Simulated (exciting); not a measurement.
## Core excitons at the V K edge of VBiO4 (Clinobisvanite)

Wanted: the near-edge spectrum and the bound core excitons at the V K edge of VBiO4 (Clinobisvanite).

Main program and level: exciting sodium; X-ray absorption, core-level Bethe-Salpeter equation, exchange and statically screened direct term, Tamm-Dancoff, all-electron LAPW+lo LDA.

## Step 1: Set-up

It takes space group C2/c (No. 15, monoclinic). The conventional cell has a = 7.247 Å, b = 11.697 Å, c = 5.090 Å, α = 90.00°, β = 134.22°, γ = 90.00°. Nearest to Bi lie 8 O at 2.35 to 2.63 Å. Nearest to V lie 4 O at 1.69 to 1.77 Å. Nearest to O lie 1 V at 1.69 Å and 2 Bi at 2.52 to 2.63 Å. O has 1 V at 1.77 Å and 2 Bi at 2.35 to 2.37 Å nearest. Farther neighbours and most contacts between anions are not listed.

Structure file:

```cif
data_structure
_symmetry_space_group_name_H-M 'P 1'
_symmetry_Int_Tables_number 1
_cell_length_a 6.8802
_cell_length_b 6.8802
_cell_length_c 5.0898
_cell_angle_alpha 111.552
_cell_angle_beta 111.552
_cell_angle_gamma 116.438
_cell_volume 154.60
loop_
_atom_site_label
_atom_site_type_symbol
_atom_site_fract_x
_atom_site_fract_y
_atom_site_fract_z
_atom_site_occupancy
Bi1 Bi 0.63350 0.36650 0.75000 1
Bi2 Bi 0.36650 0.63350 0.25000 1
V3 V 0.13000 0.87000 0.75000 1
V4 V 0.87000 0.13000 0.25000 1
O5 O 0.70990 0.81130 0.87960 1
O6 O 0.18870 0.29010 0.62040 1
O7 O 0.29010 0.18870 0.12040 1
O8 O 0.81130 0.70990 0.37960 1
O9 O 0.35470 0.93830 0.63880 1
O10 O 0.06170 0.64530 0.86120 1
O11 O 0.64530 0.06170 0.36120 1
O12 O 0.93830 0.35470 0.13880 1
```

Differences between curves are given as r.m.s. difference over r.m.s. height.

## Step 2: Ground state

The species files are the program's own, with muffin-tin radii set in the input.

Contents of input.xml:

```
<input>
  <title>VBiO4</title>
  <structure speciespath="." autormt="false" epslat="1.0e-5">
    <crystal>
      <basevect>6.8475796376 -11.0522522105 0.0000000000</basevect>
      <basevect>6.8475796376 11.0522522105 0.0000000000</basevect>
      <basevect>-6.7085485522 0.0000000000 6.8925764677</basevect>
    </crystal>
    <species speciesfile="Bi.xml" rmt="1.890">
      <atom coord="0.6335000000 0.3665000000 0.7500000000"/>
      <atom coord="0.3665000000 0.6335000000 0.2500000000"/>
    </species>
    <species speciesfile="V.xml" rmt="1.798">
      <atom coord="0.1300000000 0.8700000000 0.7500000000"/>
      <atom coord="0.8700000000 0.1300000000 0.2500000000"/>
    </species>
    <species speciesfile="O.xml" rmt="1.303">
      <atom coord="0.7099000000 0.8113000000 0.8796000000"/>
      <atom coord="0.1887000000 0.2901000000 0.6204000000"/>
      <atom coord="0.2901000000 0.1887000000 0.1204000000"/>
      <atom coord="0.8113000000 0.7099000000 0.3796000000"/>
      <atom coord="0.3547000000 0.9383000000 0.6388000000"/>
      <atom coord="0.0617000000 0.6453000000 0.8612000000"/>
      <atom coord="0.6453000000 0.0617000000 0.3612000000"/>
      <atom coord="0.9383000000 0.3547000000 0.1388000000"/>
    </species>
  </structure>
  <groundstate do="fromscratch" xctype="LDA_PW" ngridk="3 3 3" rgkmax="6.5" gmaxvr="15" nempty="8" swidth="0.001" maxscl="100" epsengy="1e-5"/>
</input>
```

The run is started by

```sh
$ OMP_NUM_THREADS=1 mpirun -n 2 exciting
```

Log:

```text
EXCITING SODIUM started
********************************************************************************
* Ground-state run starting from atomic densities                              *
********************************************************************************
+ Starting initialization                                                      +
 Lattice vectors (cartesian) :
      6.8475796376    -11.0522522105      0.0000000000
      6.8475796376     11.0522522105      0.0000000000
     -6.7085485522      0.0000000000      6.8925764677
 Reciprocal lattice vectors (cartesian) :
      0.4587887721     -0.2842490918      0.4465393699
      0.4587887721      0.2842490918      0.4465393699
     -0.0000000000      0.0000000000      0.9115873196
 Unit cell volume                           :    1043.2766018434
 Brillouin zone volume                      :       0.2377607367
 Species :    1 (Bi)
     parameters loaded from                 :    Bi.xml
     name                                   :    bismuth
     nuclear charge                         :     -83.00000000
     electronic charge                      :      83.00000000
     atomic mass                            :  380947.92830000
     muffin-tin radius                      :       1.89000000
     # of radial points in muffin-tin       :     600
     atomic positions (lattice) :
       1 :   0.00000000  0.00000000  0.00000000
       2 :   0.73300000  0.26700000  0.50000000
 Species :    2 (V)
     parameters loaded from                 :    V.xml
     name                                   :    vanadium
     nuclear charge                         :     -23.00000000
     electronic charge                      :      23.00000000
     atomic mass                            :   92860.67376000
     muffin-tin radius                      :       1.79800000
     # of radial points in muffin-tin       :     350
     atomic positions (lattice) :
       1 :   0.49650000  0.50350000  0.00000000
       2 :   0.23650000  0.76350000  0.50000000
 Species :    3 (O)
     parameters loaded from                 :    O.xml
     name                                   :    oxygen
     nuclear charge                         :      -8.00000000
     electronic charge                      :       8.00000000
     atomic mass                            :   29165.12203000
     muffin-tin radius                      :       1.30300000
     # of radial points in muffin-tin       :     250
     atomic positions (lattice) :
       1 :   0.07640000  0.44480000  0.12960000
       2 :   0.55520000  0.92360000  0.87040000
       3 :   0.65660000  0.82220000  0.37040000
       4 :   0.17780000  0.34340000  0.62960000
       5 :   0.72120000  0.57180000  0.88880000
       6 :   0.42820000  0.27880000  0.11120000
       7 :   0.01180000  0.69520000  0.61120000
       8 :   0.30480000  0.98820000  0.38880000
 Total number of atoms per unit cell        :      12
 Spin treatment                             :    spin-unpolarised
 Number of Bravais lattice symmetries       :       4
 Number of crystal symmetries               :       4
 k-point grid                               :       3    3    3
 Total number of k-points                   :      10
 k-point set is reduced with crystal symmetries
 R^MT_min * |G+k|_max (rgkmax)              :       6.50000000
 Species with R^MT_min                      :       3 (O)
 Maximum |G+k| for APW functions            :       4.98848810
 Maximum |G| for potential and density      :      15.00000000
 G-vector grid sizes                        :      64    64    48
 Total number of G-vectors                  :   59385
 Maximum angular momentum used for
     APW functions                          :       8
     computing H and O matrix elements      :       8
     potential and density                  :       8
     inner part of muffin-tin               :       2
 Total nuclear charge                       :    -276.00000000
 Total electronic charge                    :     276.00000000
 Total core charge                          :     172.00000000
 Total valence charge                       :     104.00000000
 Number of empty states                     :       8
 Total number of valence states             :      61
 Maximum Hamiltonian size                   :    2281
 Maximum number of plane-waves              :    2195
 Total number of local-orbitals             :      86
 Exchange-correlation type                  :       3
     Perdew-Wang, Phys. Rev. B 45, 13244 (1992)
 Smearing scheme                            :    Gaussian
 Smearing width                             :       0.00100000
 Using multisecant Broyden potential mixing
+ Ending initialization                                                        +
********************************************************************************
* Groundstate module started                                                   *
********************************************************************************
 Output level for this task is set to normal
+ Self-consistent loop started                                                 +
 Density and potential initialised from atomic data
+ SCF iteration number :    1                                                  +
 Total energy                               :    -45592.03789515
 _______________________________________________________________
 Fermi energy                               :         0.23505807
 Kinetic energy                             :     52997.55416218
 Coulomb energy                             :    -97662.78895474
 Exchange energy                            :      -900.93470881
 Correlation energy                         :       -25.86839378
 DOS at Fermi energy (states/Ha/cell)       :         0.00000000
 Electron charges :
     core                                   :       172.00000000
     core leakage                           :         0.12082239
     valence                                :       104.00000000
     interstitial                           :        28.43464881
     charge in muffin-tin spheres :
                  atom     1    Bi          :        77.93877196
                  atom     2    Bi          :        77.93877196
                  atom     3     V          :        19.20106538
                  atom     4     V          :        19.20106538
                  atom     5     O          :         6.67352922
                  atom     6     O          :         6.67352922
                  atom     7     O          :         6.67352922
                  atom     8     O          :         6.67352922
                  atom     9     O          :         6.64788990
                  atom    10     O          :         6.64788990
                  atom    11     O          :         6.64788990
                  atom    12     O          :         6.64788990
     total charge in muffin-tins            :       247.56535119
     total charge                           :       276.00000000
 Estimated fundamental gap                  :         0.15736392
        valence-band maximum at   10      0.6667  0.6667  0.3333
     conduction-band minimum at    1      0.0000  0.0000  0.0000
[... further iterations ...]
| Convergence targets achieved. Performing final SCF iteration                 +
 Total energy                               :    -45633.70031906
 _______________________________________________________________
 Fermi energy                               :         0.25084254
 Kinetic energy                             :     52958.54286748
 Coulomb energy                             :    -97666.71307800
 Exchange energy                            :      -899.72337266
 Correlation energy                         :       -25.80673587
 DOS at Fermi energy (states/Ha/cell)       :         0.00000000
 Electron charges :
     core                                   :       172.00000000
     core leakage                           :         0.11976027
     valence                                :       104.00000000
     interstitial                           :        30.61087793
     charge in muffin-tin spheres :
                  atom     1    Bi          :        78.15017772
                  atom     2    Bi          :        78.15017772
                  atom     3     V          :        20.15100223
                  atom     4     V          :        20.15100223
                  atom     5     O          :         6.09289894
                  atom     6     O          :         6.09289894
                  atom     7     O          :         6.09289894
                  atom     8     O          :         6.09289894
                  atom     9     O          :         6.10379160
                  atom    10     O          :         6.10379160
                  atom    11     O          :         6.10379160
                  atom    12     O          :         6.10379160
     total charge in muffin-tins            :       245.38912207
     total charge                           :       276.00000000
 Estimated fundamental gap                  :         0.08676697
        valence-band maximum at    5      0.0000  0.0000  0.3333
     conduction-band minimum at    7      0.6667  0.0000  0.3333
+ Self-consistent loop stopped                                                 +
 STATE.OUT is written
********************************************************************************
* Groundstate module stopped                                                   *
********************************************************************************
 Total time spent (seconds)                 :      2211.13
| EXCITING SODIUM stopped                                                      =
```

Wall time 37 min (2 MPI ranks of Intel Xeon at 2.50GHz (Skylake/Cascade Lake), shared host).

The mesh shows a gap of 2.36 eV. Core levels (Dirac, from the valence top):

```csv
atom,level,energy (eV)
V,1s1/2,-5343.9
V,2s1/2,-595.2
V,2p1/2,-501.6
V,2p3/2,-494.6
```

## Step 3: A richer basis for the empty states

Each species file gets more local orbitals, built from u and its energy derivative at 0.15 Ha and u at 0.9 Ha.

input.xml is that of step 2.

Contents of SPECIES.xml, added lines:

```
<lo l="L">  <!-- L = 0, 1, 2, and 3 from Cs on -->
  <wf matchingOrder="0" trialEnergy="0.1500" searchE="false"/>
  <wf matchingOrder="1" trialEnergy="0.1500" searchE="false"/>
  <wf matchingOrder="0" trialEnergy="0.9000" searchE="false"/>
</lo>
```

The run is started by

```sh
$ OMP_NUM_THREADS=1 mpirun -n 2 exciting
```

Log:

```text
EXCITING SODIUM started
********************************************************************************
* Ground-state run starting from atomic densities                              *
********************************************************************************
+ Starting initialization                                                      +
[... lattice and species ...]
 Spin treatment                             :    spin-unpolarised
 Number of Bravais lattice symmetries       :       4
 Number of crystal symmetries               :       4
 k-point grid                               :       3    3    3
 Total number of k-points                   :      10
 k-point set is reduced with crystal symmetries
 R^MT_min * |G+k|_max (rgkmax)              :       6.50000000
 Species with R^MT_min                      :       3 (O)
 Maximum |G+k| for APW functions            :       4.98848810
 Maximum |G| for potential and density      :      15.00000000
 G-vector grid sizes                        :      64    64    48
 Total number of G-vectors                  :   59385
 Maximum angular momentum used for
     APW functions                          :       8
     computing H and O matrix elements      :       8
     potential and density                  :       8
     inner part of muffin-tin               :       2
 Total nuclear charge                       :    -276.00000000
 Total electronic charge                    :     276.00000000
 Total core charge                          :     172.00000000
 Total valence charge                       :     104.00000000
 Number of empty states                     :       8
 Total number of valence states             :      61
 Maximum Hamiltonian size                   :    2403
 Maximum number of plane-waves              :    2195
 Total number of local-orbitals             :     208
 Exchange-correlation type                  :       3
     Perdew-Wang, Phys. Rev. B 45, 13244 (1992)
 Smearing scheme                            :    Gaussian
 Smearing width                             :       0.00100000
 Using multisecant Broyden potential mixing
+ Ending initialization                                                        +
********************************************************************************
* Groundstate module started                                                   *
********************************************************************************
 Output level for this task is set to normal
+ Self-consistent loop started                                                 +
 Density and potential initialised from atomic data
+ SCF iteration number :    1                                                  +
 Total energy                               :    -46397.84638441
 _______________________________________________________________
 Fermi energy                               :         0.07420222
 Kinetic energy                             :     52502.28570449
 Coulomb energy                             :    -97960.47831468
 Exchange energy                            :      -913.53100694
 Correlation energy                         :       -26.12276728
 DOS at Fermi energy (states/Ha/cell)       :       636.87956762
 Electron charges :
     core                                   :       172.00000000
     core leakage                           :         0.12082239
     valence                                :       104.00000000
     interstitial                           :        24.35563579
     charge in muffin-tin spheres :
                  atom     1    Bi          :        83.51822642
                  atom     2    Bi          :        83.51822642
                  atom     3     V          :        19.05022537
                  atom     4     V          :        19.05022537
                  atom     5     O          :         5.84037746
                  atom     6     O          :         5.84037746
                  atom     7     O          :         5.84037746
                  atom     8     O          :         5.84037746
                  atom     9     O          :         5.78648770
                  atom    10     O          :         5.78648770
                  atom    11     O          :         5.78648770
                  atom    12     O          :         5.78648770
     total charge in muffin-tins            :       251.64436421
     total charge                           :       276.00000000
[... further iterations ...]
+ SCF iteration number :   20                                                  +
[key lines of the parts left out:]
Total energy                               :    -45664.94116127
Fermi energy                               :         0.12945841
```

Elapsed: 41 min, on 2 MPI ranks.

The run was cut off at its time limit.

[end of part 1 of 3]

[Banner, clock and machine lines of the logs are left out without a mark of their own.]

[Logs are printed without paths, hosts, clocks, repeated set-up lines and the standing remarks that a program may print on its own settings, such as how far it seeks lower states.]

[Hosts, paths, dates, database ids (printed as entryN), source tags and the programs' standing remarks are cut or masked in the printed files.]
